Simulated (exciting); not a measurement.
# SrHfO3: the O K edge from the Bethe–Salpeter equation, part 2 of 3

Aim: the O K absorption edge of SrHfO3 with the electron–hole interaction treated explicitly, and what each term of the kernel does.

exciting sodium; X-ray absorption, core-level Bethe-Salpeter equation, exchange and statically screened direct term, Tamm-Dancoff, all-electron LAPW+lo LDA.

So far. Step 3 (A richer basis for the empty states): Against the first ground state the total energy moves by -7 meV an atom and the gap by 0.00 eV.

### Step 4. Screening, kernels and BSE for O atom 4

The absorber has 2 Hf at 2.07 Å (linear, site symmetry 2mm).

input.xml

```
<input>
  <title>SrHfO3</title>
  <structure speciespath="." autormt="false" epslat="1.0e-5">
    <crystal>
      <basevect>7.8198926824 0.0000000000 0.0000000000</basevect>
      <basevect>0.0000000000 7.8198926824 0.0000000000</basevect>
      <basevect>0.0000000000 0.0000000000 7.8361953497</basevect>
    </crystal>
    <species speciesfile="Hf.xml" rmt="2.173">
      <atom coord="0.0000000000 0.0000000000 0.9928190000"/>
    </species>
    <species speciesfile="Sr.xml" rmt="2.390">
      <atom coord="0.5000000000 0.5000000000 0.5148160000"/>
    </species>
    <species speciesfile="O.xml" rmt="1.575">
      <atom coord="0.0000000000 0.0000000000 0.4859320000"/>
      <atom coord="0.0000000000 0.5000000000 0.9752170000"/>
      <atom coord="0.5000000000 0.0000000000 0.9752170000"/>
    </species>
  </structure>
  <groundstate do="skip" xctype="LDA_PW" ngridk="4 4 4" rgkmax="7" gmaxvr="14" nempty="8" swidth="0.001" maxscl="100" epsengy="1e-5"/>
  <xs xstype="BSE" ngridk="4 4 3" ngridq="4 4 3" vkloff="0.097 0.273 0.493" rgkmax="7" nempty="40" gqmax="3" lmaxapwwf="5" lmaxemat="2" broad="0.01654" tevout="true">
    <energywindow intv="18.057 19.674" points="439"/>
    <screening screentype="full" nempty="61"/>
    <BSE xas="true" xasspecies="3" xasatom="2" xasedge="K" bsetype="singlet" nstlxas="1 36"/>
    <qpointset>
      <qpoint>0 0 0</qpoint>
    </qpointset>
    <plan>
      <doonly task="xsgeneigvec"/>
      <doonly task="writepmatxs"/>
      <doonly task="scrgeneigvec"/>
      <doonly task="scrwritepmat"/>
      <doonly task="screen"/>
      <doonly task="scrcoulint"/>
      <doonly task="exccoulint"/>
    </plan>
  </xs>
</input>
```

input.xml for the last start (plan only)

```
  <plan>
    <doonly task="bse"/>
  </plan>
```

The run is started by

```bash
> OMP_NUM_THREADS=1 mpirun -n 4 exciting
> OMP_NUM_THREADS=4 exciting
```

Numbers of over 12 decimals in the logs are rounded to 6 here.

Log:

```text
| EXCITING SODIUM started for task xsgeneigvec ( 301)                          =
One-shot GS runs for BSE calculations
One-shot GS runs for k+qmt/2 grids
Info(xsgeneigvec): Generating eigenvectors for Q-point      1
Info(xsgeneigvec): Generation of eigenvectors finished
| EXCITING SODIUM started for task writepmatxs ( 320)                          =
Info(writepmatxs): Momentum matrix elements finished
| EXCITING SODIUM started for task scrgeneigvec ( 401)                         =
One-shot GS runs for BSE calculations
One-shot GS runs for k+qmt/2 grids
Info(xsgeneigvec): Generating eigenvectors for Q-point      1
Using screening GS parameters.
Info(xsgeneigvec): Generation of eigenvectors finished
| EXCITING SODIUM started for task scrwritepmat ( 420)                         =
Info(writepmatxs): Momentum matrix elements finished
Info(scrwritepmat): Momentum matrix elements for screening finished
| EXCITING SODIUM started for task screen ( 430)                               =
Info(screenlauncher): Calculating screening for unshifted q-grid.
Info(screenlauncher): Number of q points:      18
Info(screenlauncher): lowest (partially)  unoccupied state:     28
Info(screenlauncher): highest (partially) occupied state  :     27
Info(screenlauncher): number of occupied states considered:   27
Info(screenlauncher): number of unoccupied states considered:   62
Info(screenlauncher): Starting loop over q-points
Info(screenlauncher): Screening for unshifted q-grid finished
Info(screenlauncher): Screening finished
| EXCITING SODIUM started for task scrcoulint ( 440)                           =
Info(scrcoulintlauncher): Setting up screened Coulomb interaction matrix W.
Info(scrcoulintlauncher): Using momentum transfer vectors from list :   1 to  1
Info(scrcoulintlauncher): Calculating screened Coulomb interaction matrix W
Info(scrcoulintlauncher): Momentum transfer list index: iqmt=  1
Info(scrcoulintlauncher): Momentum transfer: vqmtl=   0.000   0.000   0.000
Info(scrcoulintlauncher): Calculating RR block of W
Info(scrcoulint): Inspecting occupations...
Info(setranges_modxs): Number of non-reduced k-points:       48
Info(setranges_modxs): Number of states considered:       68
Info(setranges_modxs): Number of (partially) occupied states:        2
Info(setranges_modxs): Highest (partially) occupied states:       27
Info(setranges_modxs): Number of (partially) unoccupied states:       41
Info(setranges_modxs): Lowest (partially) unoccupied states:       28
Info(scrcoulint): Selecting transitions...
Info(select_transitions): Inspecting transitions in the  band interval:
  lowest occupied state:   1
  highest occupied state:   2
  lowest unoccupied state:  28
  highest unoccupied state:  63
  Opening gap with a scissor of:      0.000/H      0.000/eV
Info(select_transitions): Number of participating transitions:    3456
Info(scrcoulint): Size of file SCCLI will be about     0.090843 GB
Info(scrcoulint): Using q-grid
Info(scrcoulint): Number of reduced q-points:     18
Info(scrcoulint): Number of non-reduced q-points:     48
Info(scrcoulint): Calculating W(G1,G2,qr) fourier coefficients
Info(scrcoulint): Calculating W matrix elements
Info(scrcoulintlauncher): Screened coulomb interaction finished for iqmt=   1
| EXCITING SODIUM started for task exccoulint ( 441)                           =
Info(exccoulintlauncher): Setting up exchange interaction matrix V.
Info(exccoulintlauncher): Using momentum transfer vectors from list :   1 to  1
Info(exccoulintlauncher):Calculating exchange interaction matrix V
Info(exccoulintlauncher): Momentum transfer list index: iqmt=  1
Info(exccoulintlauncher): Momentum transfer: vqmtl=   0.000   0.000   0.000
Info(exccoulintlauncher): Calculating RR block of V
Info(exccoulint): Inspecting occupations...
Info(setranges_modxs): Number of non-reduced k-points:       48
Info(setranges_modxs): Number of states considered:       68
Info(setranges_modxs): Number of (partially) occupied states:        2
Info(setranges_modxs): Highest (partially) occupied states:       27
Info(setranges_modxs): Number of (partially) unoccupied states:       41
Info(setranges_modxs): Lowest (partially) unoccupied states:       28
Info(exccoulint): Selecting transitions...
Info(select_transitions): Inspecting transitions in the  band interval:
  lowest occupied state:   1
  highest occupied state:   2
  lowest unoccupied state:  28
  highest unoccupied state:  63
  Opening gap with a scissor of:      0.000/H      0.000/eV
Info(select_transitions): Number of participating transitions:    3456
Info(exccoulint): Size of file EXCLI will be about     0.090843 GB
Info(exccoulint): Generating plane wave matrix elements for momentum transfer iqmt=   1
  Timing (in seconds)	   :     339.042
Info(exccoulint): Generating V matrix elements
Info(exccoulint): Zeroing Coulomb potential at G+qmt index:  1
Info(exccoulintlauncher): Exchange interaction finished for iqmt=   1
| EXCITING SODIUM started for task bse ( 445)                                  =
Info(bselauncher): Init time:    1.726493
Info(bselauncher): Setting up and diagonalizing BSE Hamiltonian.
Info(bselauncher): Using momentum transfer vectors from list :   1 to  1
Info(bselauncher): Distributing qmt-points over   1 processes.
Info(bselauncher): BSE type: singlet
Info(bselauncher): Momentum transfer list index: iqmt=  1
Info(bselauncher): Momentum transfer: vqmtl=   0.000   0.000   0.000
Info(bse): Inspecting occupations...
Info(setranges_modxs): Number of non-reduced k-points:       48
Info(setranges_modxs): Number of states considered:       68
Info(setranges_modxs): Number of (partially) occupied states:        2
Info(setranges_modxs): Highest (partially) occupied states:       27
Info(setranges_modxs): Number of (partially) unoccupied states:       41
Info(setranges_modxs): Lowest (partially) unoccupied states:       28
Info(select_transitions): Inspecting transitions in the  band interval:
  lowest occupied state:   1
  highest occupied state:   2
  lowest unoccupied state:  28
  highest unoccupied state:  63
  Opening gap with a scissor of:      0.000/H      0.000/eV
Info(select_transitions): Number of participating transitions:    3456
Info(bse): Selecting transitions...
Info(bse):bsegap (eV):   503.596308
Info(bse): Assembling BSE matrix
  RR/RA blocks of global BSE-Hamiltonian:
  Size of the Hamiltonian:    3456
  Number of k-points:      48
  Distributing matrix to   1 processes
  Local matrix shape   3456 x  3456
Info(bse): max local RAM needed for BSE matrices ~     0.177979 GB
Info(setup_bse_block): Setting up RR part of hamiltonian
Info(setup_bse_block): Singlet spin state
Info(bse): Diagonalizing RR Hamiltonian (TDA)
Info(bse): Invoking Lapack routine ZHEEVR
      3456 eigen solutions found in the interval:
         i1=       1 i2=    3456
Info(bse): Writing excition energies and oscillator strengths to text file.
Info(makespectrum_dist): Making spectrum using formula for coupling with time reversed AR basis.
Info(makespectrum_dist): Using formalism for vanishing momentum transfer.
Info(writederived): Writing quantities derived from the macroscopic dielectric function.
Info(bselauncher): Spectrum finished for iqmt=  1
Info(bselauncher): All done for BSE type singlet
```

Wall time 17 min (4 MPI ranks of Arm Neoverse V1, shared host).

Wall time by task: xsgeneigvec 20 s, writepmatxs 8.5 s, scrgeneigvec 16 s, scrwritepmat 6.3 s, screen 5.2 min, scrcoulint 5 min, exccoulint 5.7 min, bse 23 s.

The O K spectrum of O atom 4 (energy from the Kohn–Sham onset, core level to the lowest empty state found on the meshes used, 503.36 eV; the ground-state mesh sets it, and the shifted mesh has its lowest transition 0.23 eV above it; Im ε scaled to the maximum of the singlet run; cut below the end of the band set):

```tsv
E (eV)	isotropic	ε ⊥ c	ε ∥ c
-4.5	0.02	0.02	0.03
-4.0	0.02	0.02	0.03
-3.5	0.03	0.03	0.04
-3.0	0.04	0.03	0.05
-2.5	0.05	0.04	0.07
-2.0	0.07	0.06	0.10
-1.5	0.11	0.09	0.16
-1.0	0.21	0.17	0.28
-0.5	0.48	0.39	0.65
0.0	1.08	0.79	1.65
0.5	1.02	0.79	1.48
1.0	0.82	0.69	1.07
1.5	0.63	0.55	0.80
2.0	0.51	0.45	0.62
2.5	0.43	0.39	0.53
3.0	0.39	0.35	0.47
3.5	0.35	0.34	0.38
4.0	0.34	0.36	0.29
4.5	0.38	0.46	0.23
5.0	0.55	0.71	0.21
5.5	0.46	0.61	0.17
6.0	0.39	0.50	0.16
6.5	0.41	0.54	0.16
7.0	0.47	0.64	0.14
7.5	0.47	0.62	0.17
8.0	0.37	0.46	0.20
8.5	0.33	0.38	0.24
9.0	0.31	0.33	0.26
9.5	0.24	0.25	0.22
10.0	0.20	0.22	0.16
10.5	0.16	0.19	0.11
11.0	0.13	0.16	0.09
11.5	0.12	0.14	0.09
12.0	0.12	0.13	0.11
12.5	0.12	0.11	0.15
13.0	0.14	0.12	0.19
13.5	0.19	0.16	0.24
14.0	0.26	0.24	0.30
14.5	0.26	0.21	0.37
15.0	0.23	0.17	0.36
15.5	0.19	0.15	0.26
16.0	0.16	0.14	0.21
16.5	0.15	0.13	0.18
17.0	0.14	0.13	0.17
17.5	0.16	0.14	0.19
18.0	0.13	0.12	0.15
18.5	0.11	0.09	0.14
19.0	0.10	0.08	0.12
19.5	0.08	0.08	0.10
20.0	0.08	0.07	0.09
20.5	0.07	0.06	0.08
21.0	0.07	0.06	0.07
21.5	0.08	0.08	0.09
22.0	0.09	0.09	0.10
22.5	0.11	0.11	0.12
23.0	0.13	0.12	0.16
```

Maxima (height): 0.1 eV (1.13), 5.1 eV (0.56), 7.2 eV (0.50) and 14.3 eV (0.28).

The Hamiltonian has 3456 rows. The lowest groups of eigenvalues and the brightest ones, on the scale above (the program counts from the shifted mesh's onset, 0.23 eV higher). Core spinors bring spin-forbidden partners, so dark means forbidden by spin or by symmetry, and the shifted mesh splits states that symmetry would keep together:

```tsv
energy (eV)	states within 10 meV	relative strength
-0.551	2	0.018
-0.269	4	0.018
-0.103	1	dark
-0.091	1	0.21
-0.035	1	dark
-0.020	1	0.40
0.098	1	1.00
0.592	2	0.18
0.774	2	0.18
5.111	2	0.21
7.414	2	0.21
```

### Step 5. Screening, kernels and BSE for O atom 3

The absorber has 1 Hf at 2.04 Å and 1 Hf at 2.10 Å (linear, site symmetry 4mm). The screening of the first site is kept.

input.xml: that of step 4 with these lines changed.

```diff
@@ -24,3 +24,3 @@
     <screening screentype="full" nempty="61"/>
-    <BSE xas="true" xasspecies="3" xasatom="2" xasedge="K" bsetype="singlet" nstlxas="1 36"/>
+    <BSE xas="true" xasspecies="3" xasatom="1" xasedge="K" bsetype="singlet" nstlxas="1 36"/>
     <qpointset>
@@ -29,7 +29,3 @@
     <plan>
-      <doonly task="xsgeneigvec"/>
       <doonly task="writepmatxs"/>
-      <doonly task="scrgeneigvec"/>
-      <doonly task="scrwritepmat"/>
-      <doonly task="screen"/>
       <doonly task="scrcoulint"/>
```

input.xml for the last start (plan only)

```
  <plan>
    <doonly task="bse"/>
  </plan>
```

Log:

```text
| EXCITING SODIUM started for task writepmatxs ( 320)                          =
Info(writepmatxs): Momentum matrix elements finished
| EXCITING SODIUM started for task scrcoulint ( 440)                           =
Info(scrcoulintlauncher): Setting up screened Coulomb interaction matrix W.
Info(scrcoulintlauncher): Using momentum transfer vectors from list :   1 to  1
Info(scrcoulintlauncher): Calculating screened Coulomb interaction matrix W
Info(scrcoulintlauncher): Momentum transfer list index: iqmt=  1
[...]
Info(setup_bse_block): Setting up RR part of hamiltonian
Info(setup_bse_block): Singlet spin state
Info(bse): Diagonalizing RR Hamiltonian (TDA)
Info(bse): Invoking Lapack routine ZHEEVR
      3456 eigen solutions found in the interval:
         i1=       1 i2=    3456
Info(bse): Writing excition energies and oscillator strengths to text file.
Info(makespectrum_dist): Making spectrum using formula for coupling with time reversed AR basis.
Info(makespectrum_dist): Using formalism for vanishing momentum transfer.
Info(writederived): Writing quantities derived from the macroscopic dielectric function.
Info(bselauncher): Spectrum finished for iqmt=  1
Info(bselauncher): All done for BSE type singlet
```

It took 11 min on 4 MPI ranks.

The O K spectrum of O atom 3 (energy from the Kohn–Sham onset, core level to the lowest empty state found on the meshes used, 503.35 eV; the ground-state mesh sets it, and the shifted mesh has its lowest transition 0.23 eV above it; Im ε scaled to the maximum of the singlet run; cut below the end of the band set):

```tsv
E (eV)	isotropic	ε ⊥ c	ε ∥ c
-4.5	0.02	0.03	0.01
-4.0	0.03	0.03	0.01
-3.5	0.03	0.04	0.01
-3.0	0.04	0.05	0.01
-2.5	0.05	0.07	0.02
-2.0	0.08	0.11	0.02
-1.5	0.13	0.18	0.03
-1.0	0.25	0.35	0.03
-0.5	0.62	0.91	0.04
0.0	0.89	1.30	0.07
0.5	0.74	1.05	0.13
1.0	0.97	1.35	0.21
1.5	0.80	1.05	0.30
2.0	0.51	0.58	0.36
2.5	0.43	0.48	0.33
3.0	0.42	0.46	0.34
3.5	0.40	0.40	0.40
4.0	0.39	0.29	0.60
4.5	0.56	0.21	1.26
5.0	0.47	0.18	1.04
5.5	0.38	0.17	0.81
6.0	0.32	0.17	0.61
6.5	0.28	0.18	0.49
7.0	0.30	0.16	0.60
7.5	0.45	0.17	1.03
8.0	0.53	0.22	1.15
8.5	0.39	0.21	0.76
9.0	0.29	0.19	0.49
9.5	0.22	0.19	0.29
10.0	0.20	0.19	0.22
10.5	0.16	0.13	0.22
11.0	0.14	0.10	0.21
11.5	0.13	0.09	0.21
12.0	0.13	0.12	0.16
12.5	0.13	0.14	0.11
13.0	0.13	0.15	0.08
13.5	0.18	0.24	0.07
14.0	0.28	0.37	0.08
14.5	0.28	0.38	0.07
15.0	0.21	0.28	0.07
15.5	0.19	0.24	0.08
16.0	0.17	0.21	0.09
16.5	0.15	0.19	0.08
17.0	0.14	0.18	0.06
17.5	0.14	0.18	0.05
18.0	0.13	0.17	0.05
18.5	0.11	0.14	0.05
19.0	0.11	0.13	0.06
19.5	0.09	0.11	0.06
20.0	0.08	0.09	0.05
20.5	0.07	0.09	0.04
21.0	0.07	0.09	0.04
21.5	0.08	0.11	0.03
22.0	0.09	0.12	0.04
22.5	0.13	0.16	0.05
23.0	0.12	0.15	0.08
```

Maxima (height): -0.2 eV (0.92), 1.1 eV (1.00), 4.6 eV (0.59), 8.0 eV (0.53) and 14.3 eV (0.30).

The Hamiltonian has 3456 rows. The lowest groups of eigenvalues and the brightest ones, on the scale above (the program counts from the shifted mesh's onset, 0.23 eV higher). Core spinors bring spin-forbidden partners, so dark means forbidden by spin or by symmetry, and the shifted mesh splits states that symmetry would keep together:

```tsv
energy (eV)	states within 10 meV	relative strength
-0.422	2	7.8e-4
-0.314	3	0.0039
-0.297	2	0.44
-0.284	1	0.42
-0.153	1	dark
-0.133	2	0.94
-0.110	1	1.00
1.191	1	0.31
4.694	2	0.43
7.869	2	0.31
```

### Step 6. Independent particles

input.xml: that of step 5 with these lines changed.

```diff
@@ -24,3 +24,3 @@
     <screening screentype="full" nempty="61"/>
-    <BSE xas="true" xasspecies="3" xasatom="1" xasedge="K" bsetype="singlet" nstlxas="1 36"/>
+    <BSE xas="true" xasspecies="3" xasatom="1" xasedge="K" bsetype="IP" nstlxas="1 36"/>
     <qpointset>
@@ -29,5 +29,3 @@
     <plan>
-      <doonly task="writepmatxs"/>
-      <doonly task="scrcoulint"/>
-      <doonly task="exccoulint"/>
+      <doonly task="bse"/>
     </plan>
```

The run is started by

```bash
> OMP_NUM_THREADS=4 exciting
```

Log:

```text
| EXCITING SODIUM started for task bse ( 445)                                  =
Info(bselauncher): Init time:    1.730239
Info(bselauncher): Setting up and diagonalizing BSE Hamiltonian.
Info(bselauncher): Using momentum transfer vectors from list :   1 to  1
Info(bselauncher): Distributing qmt-points over   1 processes.
Info(bselauncher): BSE type: IP
Info(bselauncher): Momentum transfer list index: iqmt=  1
Info(bselauncher): Momentum transfer: vqmtl=   0.000   0.000   0.000
Info(bse): Inspecting occupations...
Info(setranges_modxs): Number of non-reduced k-points:       48
[...]
highest unoccupied state:  63
  Opening gap with a scissor of:      0.000/H      0.000/eV
Info(select_transitions): Number of participating transitions:    3456
Info(bse): Selecting transitions...
Info(bse):bsegap (eV):   503.580927
Info(bse): IP requested, nothing much to do
Info(bse): Writing excition energies and oscillator strengths to text file.
Info(makespectrum_dist): Making spectrum using formula for coupling with time reversed AR basis.
Info(makespectrum_dist): Using formalism for vanishing momentum transfer.
Info(writederived): Writing quantities derived from the macroscopic dielectric function.
Info(bselauncher): Spectrum finished for iqmt=  1
Info(bselauncher): All done for BSE type IP
```

Wall time 3 s (4 threads).

Maxima (height): 2.8 eV (0.65), 4.2 eV (0.64), 6.8 eV (0.37), 10.1 eV (0.65) and 16.1 eV (0.30). The spectrum differs from the singlet run by 73 % r.m.s. Moving the earlier curve by +2.8 eV leaves 32 %. The highest maximum lies at 10.1 eV (0.65), against 1.1 eV (1.00).

### Step 7. Exchange alone

input.xml: that of step 6 with these lines changed.

```diff
@@ -24,3 +24,3 @@
     <screening screentype="full" nempty="61"/>
-    <BSE xas="true" xasspecies="3" xasatom="1" xasedge="K" bsetype="IP" nstlxas="1 36"/>
+    <BSE xas="true" xasspecies="3" xasatom="1" xasedge="K" bsetype="RPA" nstlxas="1 36"/>
     <qpointset>
```

The run is started by

```bash
> OMP_NUM_THREADS=4 exciting
```

Log:

```text
| EXCITING SODIUM started for task bse ( 445)                                  =
Info(bselauncher): Init time:    1.727526
Info(bselauncher): Setting up and diagonalizing BSE Hamiltonian.
Info(bselauncher): Using momentum transfer vectors from list :   1 to  1
Info(bselauncher): Distributing qmt-points over   1 processes.
Info(bselauncher): BSE type: RPA
Info(bselauncher): Momentum transfer list index: iqmt=  1
Info(bselauncher): Momentum transfer: vqmtl=   0.000   0.000   0.000
Info(bse): Inspecting occupations...
Info(setranges_modxs): Number of non-reduced k-points:       48
[...]
Info(setup_bse_block): Setting up RR part of hamiltonian
Info(setup_bse_block): Using RPA approximation
Info(bse): Diagonalizing RR Hamiltonian (TDA)
Info(bse): Invoking Lapack routine ZHEEVR
      3456 eigen solutions found in the interval:
         i1=       1 i2=    3456
Info(bse): Writing excition energies and oscillator strengths to text file.
Info(makespectrum_dist): Making spectrum using formula for coupling with time reversed AR basis.
Info(makespectrum_dist): Using formalism for vanishing momentum transfer.
Info(writederived): Writing quantities derived from the macroscopic dielectric function.
Info(bselauncher): Spectrum finished for iqmt=  1
Info(bselauncher): All done for BSE type RPA
```

Elapsed: 24 s, on 4 threads.

Maxima (height): 2.8 eV (0.62), 4.2 eV (0.64), 6.9 eV (0.37), 10.2 eV (0.65) and 16.1 eV (0.31). The spectrum differs from the independent-particle run by 3 % r.m.s.

(Part 2 of 3 ends here.)

[Banner, clock and machine lines of the logs are left out without a mark of their own.]

[Logs are printed without paths, hosts, clocks, repeated set-up lines and the standing remarks that a program may print on its own settings, such as how far it seeks lower states.]

[Hosts, paths, dates, database ids (printed as entryN), source tags and the programs' standing remarks are cut or masked in the printed files.]
